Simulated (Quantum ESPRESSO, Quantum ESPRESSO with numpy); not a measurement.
# Strain and the band edges of BP, part 2 of 2

What does a small strain do to the gap and valleys of BP?

Quantum ESPRESSO 7.5; DFT LDA, scalar-relativistic, plane waves, GBRV ultrasoft pseudopotentials.

So far. Step 6 (Ground state of the strained cell: uniform, -1 %): The run ends at a pressure of 0.08 GPa. Step 8 (Ground state of the strained cell: along z, +1 %): The run ends at a pressure of -6.44 GPa.

### 10. Ground state of the strained cell: along z, -1 %

The same strain reversed: the difference of the two runs gives the linear term.

The cell differs from the one that the last finished run ended in (a 3.225 → 3.193 Å, b 3.225 → 3.193 Å, α 60.2 → 59.8°, β 60.2 → 59.8°, γ 59.7 → 60.3°).

File scf.in:

```
 &control
    calculation='scf',
    prefix='x',
    outdir='./tmp',
    pseudo_dir='./pseudo',
    tprnfor=.true.,
    tstress=.true.,
 /
 &system
    ibrav=0,
    nat=2,
    ntyp=2,
    ecutwfc=40.0,
    ecutrho=240.0,
    occupations='fixed',
    nbnd=6,
 /
 &electrons
    conv_thr=1.0d-10,
    mixing_beta=0.7,
    electron_maxstep=100,
 /
ATOMIC_SPECIES
 B      10.8100  B.upf
 P      30.9738  P.upf
CELL_PARAMETERS angstrom
     0.000000000    2.269000000    2.246310000
     2.269000000    0.000000000    2.246310000
     2.269000000    2.269000000    0.000000000
ATOMIC_POSITIONS crystal
 B      0.000000000   0.000000000   0.000000000
 P      0.250000000   0.250000000   0.250000000
K_POINTS automatic
 8 8 8 0 0 0
```

Run with:

```
$ OMP_NUM_THREADS=1 mpirun -n 4 pw.x -nk 4 -in scf.in > scf.out
```

Log:

```text
[banner, memory and clock lines left out]
Program PWSCF v.7.5

     Message from routine setup:
     using ibrav=0 with symmetry is DISCOURAGED, use correct ibrav instead

     G-vector sticks info

     bravais-lattice index     =            0
     lattice parameter (alat)  =       6.0336  a.u.
     unit-cell volume          =     156.0865 (a.u.)^3
     number of atoms/cell      =            2
     number of atomic types    =            2
     number of electrons       =         8.00
[...]
atom    2 type  2   force =     0.00000000    0.00000000    0.00000000

     Total force =     0.000000     Total SCF correction =     0.000000

     Computing stress (Cartesian axis) and pressure

          total   stress  (Ry/bohr**3)                   (kbar)     P=      -33.17
[...]
-0.00000000  -0.00028572  -0.00000000           -0.00      -42.03       -0.00
  -0.00000000   0.00000000  -0.00010499           -0.00        0.00      -15.45

     XML data file, charge density, pseudopotentials, collected wavefunctions
[key lines of the parts left out:]
!    total energy              =     -22.00981732 Ry
convergence has been achieved in  12 iterations
```

It took 2.3 s on 4 MPI ranks of Arm Neoverse V2, shared host; peak memory 0.23 GiB.

The run ends at a pressure of -3.32 GPa.

### 11. Strained cell: along z, -1 %

File bands.in:

```
 &control
  verbosity = 'high'
    calculation='bands',
    prefix='x',
    outdir='./tmp',
    pseudo_dir='./pseudo',
 /
 &system
  nbnd = 12
    ibrav=0,
    nat=2,
    ntyp=2,
    ecutwfc=40.0,
    ecutrho=240.0,
    occupations='fixed',
 /
 &electrons
  diago_full_acc = .true.
  diago_thr_init = 1.0d-9
    conv_thr=1.0d-10,
    mixing_beta=0.7,
    electron_maxstep=100,
 /
ATOMIC_SPECIES
 B      10.8100  B.upf
 P      30.9738  P.upf
CELL_PARAMETERS angstrom
     0.000000000    2.269000000    2.246310000
     2.269000000    0.000000000    2.246310000
     2.269000000    2.269000000    0.000000000
ATOMIC_POSITIONS crystal
 B      0.000000000   0.000000000   0.000000000
 P      0.250000000   0.250000000   0.250000000
K_POINTS crystal
 4
   0.000000000  0.412558496  0.412558496 1
   0.412558496  0.000000000  0.412558496 1
   0.412558496  0.412558496  0.000000000 1
   0.000000000  0.000000000  0.000000000 1
```

Run with:

```
$ OMP_NUM_THREADS=1 mpirun -n 4 pw.x -nk 4 -in bands.in > bands.out
```

Log:

```text
[banner, memory and clock lines left out]
Program PWSCF v.7.5

     Atomic positions and unit cell read from directory:
     ./tmp/x.save/

     Message from routine setup:
     using ibrav=0 with symmetry is DISCOURAGED, use correct ibrav instead

     G-vector sticks info

     bravais-lattice index     =            0
     lattice parameter (alat)  =       6.0336  a.u.
     unit-cell volume          =     156.0865 (a.u.)^3
     number of atoms/cell      =            2
     number of atomic types    =            2
     number of electrons       =         8.00
[...]
-2.4975   1.7938   5.2050   5.2264  10.3632  11.3061  20.1888  20.4437
    23.7595  25.0567  27.2920  27.7641

          k = 0.0000 0.5805-0.0000 (   666 PWs)   bands (ev):

    -2.4975   1.7938   5.2050   5.2264  10.3632  11.3061  20.1888  20.4437
    23.7595  25.0567  27.2920  27.7641

          k =-0.0000 0.0000 0.5864 (   676 PWs)   bands (ev):

    -2.4224   1.9042   5.1138   5.1138  10.2330  11.2017  20.3117  20.3117
    23.8853  24.9671  27.3785  27.9778

          k = 0.0000 0.0000 0.0000 (   645 PWs)   bands (ev):

    -6.3387   9.1186   9.1186   9.2158  12.5031  12.5588  12.5588  16.6603
    20.4834  21.0949  21.3529  24.6133

     XML data file, pseudopotentials, collected wavefunctions
```

It took 1 s on 4 MPI ranks; peak memory 0.23 GiB.

From the highest filled level of the list; bands 1 to 4 are filled. Levels at the listed points:

```
    k1      k2      k3  band 2 (eV)  band 3 (eV)  band 4 (eV)  band 5 (eV)  band 6 (eV)  band 7 (eV)
     0  0.4126  0.4126       -7.422       -4.011       -3.989        1.147         2.09        10.97
0.4126       0  0.4126       -7.422       -4.011       -3.989        1.147         2.09        10.97
0.4126  0.4126       0       -7.312       -4.102       -4.102        1.017        1.986         11.1
     0       0       0      -0.0973      -0.0973            0        3.287        3.343        3.343
```

### 12. Ground state of the strained cell: shear along [111], +1 %

A shear along [111] gives the trigonal potential and C44. The ions follow it, since the sublattices can shift against each other.

The cell differs from the one that the last finished run ended in (a 3.193 → 3.241 Å, b 3.193 → 3.241 Å, c 3.209 → 3.241 Å, α 59.8 → 58.7°, β 59.8 → 58.7°, γ 60.3 → 58.7°).

File relax.in:

```
 &control
    calculation='relax',
    prefix='x',
    outdir='./tmp',
    pseudo_dir='./pseudo',
    tprnfor=.true.,
    tstress=.true.,
    forc_conv_thr=1.5d-04,
    etot_conv_thr=1.0d-06,
    nstep=40,
 /
 &system
    ibrav=0,
    nat=2,
    ntyp=2,
    ecutwfc=40.0,
    ecutrho=240.0,
    occupations='fixed',
    nbnd=6,
 /
 &electrons
    conv_thr=1.0d-10,
    mixing_beta=0.7,
    electron_maxstep=100,
 /
 &ions
 /
ATOMIC_SPECIES
 B      10.8100  B.upf
 P      30.9738  P.upf
CELL_PARAMETERS angstrom
     0.045380000    2.291690000    2.291690000
     2.291690000    0.045380000    2.291690000
     2.291690000    2.291690000    0.045380000
ATOMIC_POSITIONS crystal
 B      0.000000000   0.000000000   0.000000000
 P      0.250000000   0.250000000   0.250000000
K_POINTS automatic
 8 8 8 0 0 0
```

Run with:

```
$ OMP_NUM_THREADS=1 mpirun -n 4 pw.x -nk 4 -in relax.in > relax.out
```

Log:

```text
[banner, memory and clock lines left out]
Program PWSCF v.7.5

     Message from routine setup:
     using ibrav=0 with symmetry is DISCOURAGED, use correct ibrav instead

     G-vector sticks info

     bravais-lattice index     =            0
     lattice parameter (alat)  =       6.1251  a.u.
     unit-cell volume          =     157.6161 (a.u.)^3
     number of atoms/cell      =            2
     number of atomic types    =            2
     number of electrons       =         8.00
[...]
Gradient error          =      7.0E-06 Ry/Bohr

     bfgs converged in   4 scf cycles and   3 bfgs steps
     (criteria: energy <  1.0E-06 Ry, force <  1.5E-04 Ry/Bohr)

     End of BFGS Geometry Optimization

     Final energy             =     -22.0083237350 Ry

     File ./tmp/x.bfgs deleted, as requested
Begin final coordinates

ATOMIC_POSITIONS (crystal)
B                0.0007246446        0.0007246446        0.0007246446
P                0.2492753554        0.2492753554        0.2492753554
End final coordinates

     XML data file, charge density, pseudopotentials, collected wavefunctions
[key lines of the parts left out:]
!    total energy              =     -22.00832373 Ry
convergence has been achieved in   3 iterations
```

Wall time 5 s (4 MPI ranks); peak memory 0.23 GiB; 20 s of CPU time.

The relaxation ends 0.6 meV an atom lower, with a largest force of 3.1e-4 eV/Å.

### 13. Strained cell: shear along [111], +1 %

bands.in, as its differences from that of step 11:

```diff
@@ -23,3 +23,3 @@
  /
-ATOMIC_SPECIES
+ ATOMIC_SPECIES
  B      10.8100  B.upf
@@ -27,8 +27,8 @@
 CELL_PARAMETERS angstrom
-     0.000000000    2.269000000    2.246310000
-     2.269000000    0.000000000    2.246310000
-     2.269000000    2.269000000    0.000000000
+     0.045380000    2.291690000    2.291690000
+     2.291690000    0.045380000    2.291690000
+     2.291690000    2.291690000    0.045380000
 ATOMIC_POSITIONS crystal
- B      0.000000000   0.000000000   0.000000000
- P      0.250000000   0.250000000   0.250000000
+ B      0.000724645   0.000724645   0.000724645
+ P      0.249275355   0.249275355   0.249275355
 K_POINTS crystal
```

Run with:

```
$ OMP_NUM_THREADS=1 mpirun -n 4 pw.x -nk 4 -in bands.in > bands.out
```

Log:

```text
[banner, memory and clock lines left out]
Program PWSCF v.7.5

     Atomic positions and unit cell read from directory:
     ./tmp/x.save/

     Message from routine setup:
     using ibrav=0 with symmetry is DISCOURAGED, use correct ibrav instead

     G-vector sticks info

     bravais-lattice index     =            0
     lattice parameter (alat)  =       6.1251  a.u.
     unit-cell volume          =     157.6161 (a.u.)^3
     number of atoms/cell      =            2
     number of atomic types    =            2
     number of electrons       =         8.00
[...]
-2.5538   1.7311   4.9295   5.2455  10.1624  11.1935  20.0421  20.1021
    23.5880  24.8510  26.8720  27.6899

          k =-0.0058 0.5895-0.0058 (   674 PWs)   bands (ev):

    -2.5538   1.7311   4.9295   5.2455  10.1624  11.1935  20.0421  20.1021
    23.5880  24.8510  26.8720  27.6899

          k =-0.0058-0.0058 0.5895 (   674 PWs)   bands (ev):

    -2.5538   1.7311   4.9295   5.2455  10.1624  11.1935  20.0421  20.1021
    23.5880  24.8510  26.8720  27.6899

          k = 0.0000 0.0000 0.0000 (   677 PWs)   bands (ev):

    -6.3862   8.8509   9.1018   9.1018  12.0130  12.5654  12.5654  16.4320
    20.3045  21.0733  21.0733  24.4655

     XML data file, pseudopotentials, collected wavefunctions
```

The job ended after 1 s (4 MPI ranks; peak memory 0.23 GiB).

From the highest filled level of the list; bands 1 to 4 are filled. Levels at the listed points:

```
    k1      k2      k3  band 2 (eV)  band 3 (eV)  band 4 (eV)  band 5 (eV)  band 6 (eV)  band 7 (eV)
     0  0.4126  0.4126       -7.371       -4.172       -3.856        1.061        2.092        10.94
0.4126       0  0.4126       -7.371       -4.172       -3.856        1.061        2.092        10.94
0.4126  0.4126       0       -7.371       -4.172       -3.856        1.061        2.092        10.94
     0       0       0      -0.2509            0            0        2.911        3.464        3.464
```

### 14. Ground state of the strained cell: shear along [111], -1 %

The opposite sign, so that central differences cancel the even orders.

The cell differs from the one that the last finished run ended in (a 3.241 → 3.177 Å, b 3.241 → 3.177 Å, c 3.241 → 3.177 Å, α 58.7 → 61.3°, β 58.7 → 61.3°, γ 58.7 → 61.3°).

relax.in, as its differences from that of step 12:

```diff
@@ -31,5 +31,5 @@
 CELL_PARAMETERS angstrom
-     0.045380000    2.291690000    2.291690000
-     2.291690000    0.045380000    2.291690000
-     2.291690000    2.291690000    0.045380000
+    -0.045380000    2.246310000    2.246310000
+     2.246310000   -0.045380000    2.246310000
+     2.246310000    2.246310000   -0.045380000
 ATOMIC_POSITIONS crystal
```

Run with:

```
$ OMP_NUM_THREADS=1 mpirun -n 4 pw.x -nk 4 -in relax.in > relax.out
```

Log:

```text
[banner, memory and clock lines left out]
Program PWSCF v.7.5

     Message from routine setup:
     using ibrav=0 with symmetry is DISCOURAGED, use correct ibrav instead

     G-vector sticks info

     bravais-lattice index     =            0
     lattice parameter (alat)  =       6.0038  a.u.
     unit-cell volume          =     157.6155 (a.u.)^3
     number of atoms/cell      =            2
     number of atomic types    =            2
     number of electrons       =         8.00
[...]
Gradient error          =      4.5E-06 Ry/Bohr

     bfgs converged in   4 scf cycles and   3 bfgs steps
     (criteria: energy <  1.0E-06 Ry, force <  1.5E-04 Ry/Bohr)

     End of BFGS Geometry Optimization

     Final energy             =     -22.0083029622 Ry

     File ./tmp/x.bfgs deleted, as requested
Begin final coordinates

ATOMIC_POSITIONS (crystal)
B               -0.0008931254       -0.0008931254       -0.0008931254
P                0.2508931254        0.2508931254        0.2508931254
End final coordinates

     XML data file, charge density, pseudopotentials, collected wavefunctions
[key lines of the parts left out:]
!    total energy              =     -22.00830296 Ry
convergence has been achieved in   3 iterations
```

The job ended after 4.7 s (4 MPI ranks; peak memory 0.23 GiB).

The relaxation ends 1.0 meV an atom lower, with a largest force of 2.0e-4 eV/Å.

### 15. Strained cell: shear along [111], -1 %

bands.in, as its differences from that of step 13:

```diff
@@ -27,8 +27,8 @@
 CELL_PARAMETERS angstrom
-     0.045380000    2.291690000    2.291690000
-     2.291690000    0.045380000    2.291690000
-     2.291690000    2.291690000    0.045380000
+    -0.045380000    2.246310000    2.246310000
+     2.246310000   -0.045380000    2.246310000
+     2.246310000    2.246310000   -0.045380000
 ATOMIC_POSITIONS crystal
- B      0.000724645   0.000724645   0.000724645
- P      0.249275355   0.249275355   0.249275355
+ B     -0.000893125  -0.000893125  -0.000893125
+ P      0.250893125   0.250893125   0.250893125
 K_POINTS crystal
```

Run with:

```
$ OMP_NUM_THREADS=1 mpirun -n 4 pw.x -nk 4 -in bands.in > bands.out
```

Log:

```text
[banner, memory and clock lines left out]
Program PWSCF v.7.5

     Atomic positions and unit cell read from directory:
     ./tmp/x.save/

     Message from routine setup:
     using ibrav=0 with symmetry is DISCOURAGED, use correct ibrav instead

     G-vector sticks info

     bravais-lattice index     =            0
     lattice parameter (alat)  =       6.0038  a.u.
     unit-cell volume          =     157.6155 (a.u.)^3
     number of atoms/cell      =            2
     number of atomic types    =            2
     number of electrons       =         8.00
[...]
-2.5533   1.7318   4.9202   5.2553  10.1581  11.1983  20.0102  20.1362
    23.5844  24.8519  26.8695  27.6700

          k = 0.0058 0.5778 0.0058 (   670 PWs)   bands (ev):

    -2.5533   1.7318   4.9202   5.2553  10.1581  11.1983  20.0102  20.1362
    23.5844  24.8519  26.8695  27.6700

          k = 0.0058 0.0058 0.5778 (   670 PWs)   bands (ev):

    -2.5533   1.7318   4.9202   5.2553  10.1581  11.1983  20.0102  20.1362
    23.5844  24.8519  26.8695  27.6700

          k = 0.0000 0.0000 0.0000 (   675 PWs)   bands (ev):

    -6.3858   8.9397   8.9397   9.1749  12.2313  12.2313  12.6726  16.4413
    20.3052  21.0734  21.0734  24.5125

     XML data file, pseudopotentials, collected wavefunctions
```

Wall time 1 s (4 MPI ranks); peak memory 0.23 GiB.

From the highest filled level of the list; bands 1 to 4 are filled. Levels at the listed points:

```
    k1      k2      k3  band 2 (eV)  band 3 (eV)  band 4 (eV)  band 5 (eV)  band 6 (eV)  band 7 (eV)
     0  0.4126  0.4126       -7.443       -4.255        -3.92       0.9832        2.023        10.84
0.4126       0  0.4126       -7.443       -4.255        -3.92       0.9832        2.023        10.84
0.4126  0.4126       0       -7.443       -4.255        -3.92       0.9832        2.023        10.84
     0       0       0      -0.2352      -0.2352            0        3.057        3.057        3.498
```

### 16. Deformation potentials

Levels of different cells share no zero. Differences between bands need none; single edges are taken against the potential at the nuclei.

This step: DFT LDA, scalar-relativistic, plane waves, GBRV ultrasoft pseudopotentials (Quantum ESPRESSO with numpy post-processing).

Numbers from this step:

```
bulk modulus                            : 156.6 GPa
conduction volume potential             : 3.45 eV, from the electrostatic potential at the nuclei
valence volume potential                : 2.231 eV, from the electrostatic potential at the nuclei
C11                                     : 333.6 GPa
C12                                     : 67.7 GPa
C44                                     : 183 GPa
shear deformation potential b           : -3.247 eV (Bir-Pikus, valence band at Γ)
shear deformation potential d           : -4.677 eV (Bir-Pikus, valence band at Γ)
Ξu of the Δ valleys                     : 12.85 eV, Herring-Vogt Xi_u of that conduction valley
effective acoustic potentials           : 8.78, 7.36 eV, electrons and holes, as the scattering model takes them: the volume part, with a shear part where a uniaxial potential or b and d were obtained; below cubic symmetry the r.m.s. over the strain directions that were run, each counted once
volume deformation potential of the gap : 1.218 eV, dE_gap/dlnV
pressure coefficient of the gap         : -7.8 meV/GPa
```

Central differences at +-0.01; hydro per unit volume strain; trig: xy = yz = xz; mean over a degenerate set; potential at the nuclei: smooth potential under a Gaussian of 0.2 Å, mean over atoms; neither reference gives absolute potentials. Deformation, by row:

```
strain        band     point  kx (Å⁻¹)  ky (Å⁻¹)  kz (Å⁻¹)  dE/d(strain), from the electrostatic potential at the nuclei (eV)  the same from the deepest semicore band (eV)  lowest branch less the mean (eV)  highest branch less the mean (eV)
 hydro  conduction  Γ-X 0.83     1.142         0         0                                                               3.45                                             -                                 -                                  -
 hydro     valence         Γ         0         0         0                                                              2.231                                             -                                 0                                  0
    zz  conduction  Γ-X 0.83     1.142         0         0                                                             -0.834                                             -                                 -                                  -
    zz  conduction  Γ-X 0.83         0         0     1.142                                                              12.02                                             -                                 -                                  -
    zz     valence         Γ         0         0         0                                                              2.231                                             -                            -6.494                              3.247
  trig  conduction  Γ-X 0.83     1.142         0         0                                                              0.214                                             -                                 -                                  -
  trig     valence         Γ         0         0         0                                                                  0                                             -                             -16.2                                8.1
```

One per cent more volume, by uniform scaling, moves the gap of 1.18 eV by +12 meV.

### 17. What came out

* bulk modulus: 156.6 GPa
* conduction volume potential: 3.45 eV, from the electrostatic potential at the nuclei
* valence volume potential: 2.231 eV, from the electrostatic potential at the nuclei
* C11: 333.6 GPa
* C12: 67.7 GPa
* C44: 183 GPa
* shear deformation potential b: -3.247 eV (Bir-Pikus, valence band at Γ)
* shear deformation potential d: -4.677 eV (Bir-Pikus, valence band at Γ)
* Ξu of the Δ valleys: 12.85 eV, Herring-Vogt Xi_u of that conduction valley
* effective acoustic potentials: 8.78, 7.36 eV, electrons and holes, as the scattering model takes them: the volume part, with a shear part where a uniaxial potential or b and d were obtained; below cubic symmetry the r.m.s. over the strain directions that were run, each counted once
* volume deformation potential of the gap: 1.218 eV, dE_gap/dlnV
* pressure coefficient of the gap: -7.8 meV/GPa

**Reading.** The gap changes by 1.22 eV per unit of uniform volume strain, and by -8 meV per GPa of hydrostatic pressure. Uniform shrinking of the cell narrows the gap. A stretch along a cube axis splits the equivalent conduction valleys, which repopulates them and changes the conductivity mass. Differences between bands need no reference. Shifts of a single edge depend on the reference, and the one used here is not absolute. Without spin–orbit coupling the valence top is threefold; the coupling would split off one band and change the heavy-hole masses.

[Launcher and loader lines and one remark on files are left out of these logs.]

[Logs are printed without paths, hosts, clocks, repeated set-up lines and the standing remarks that a program may print on its own settings, such as how far it seeks lower states.]

[Hosts, paths, dates, database ids (printed as entryN), source tags and the programs' standing remarks are cut or masked in the printed files.]
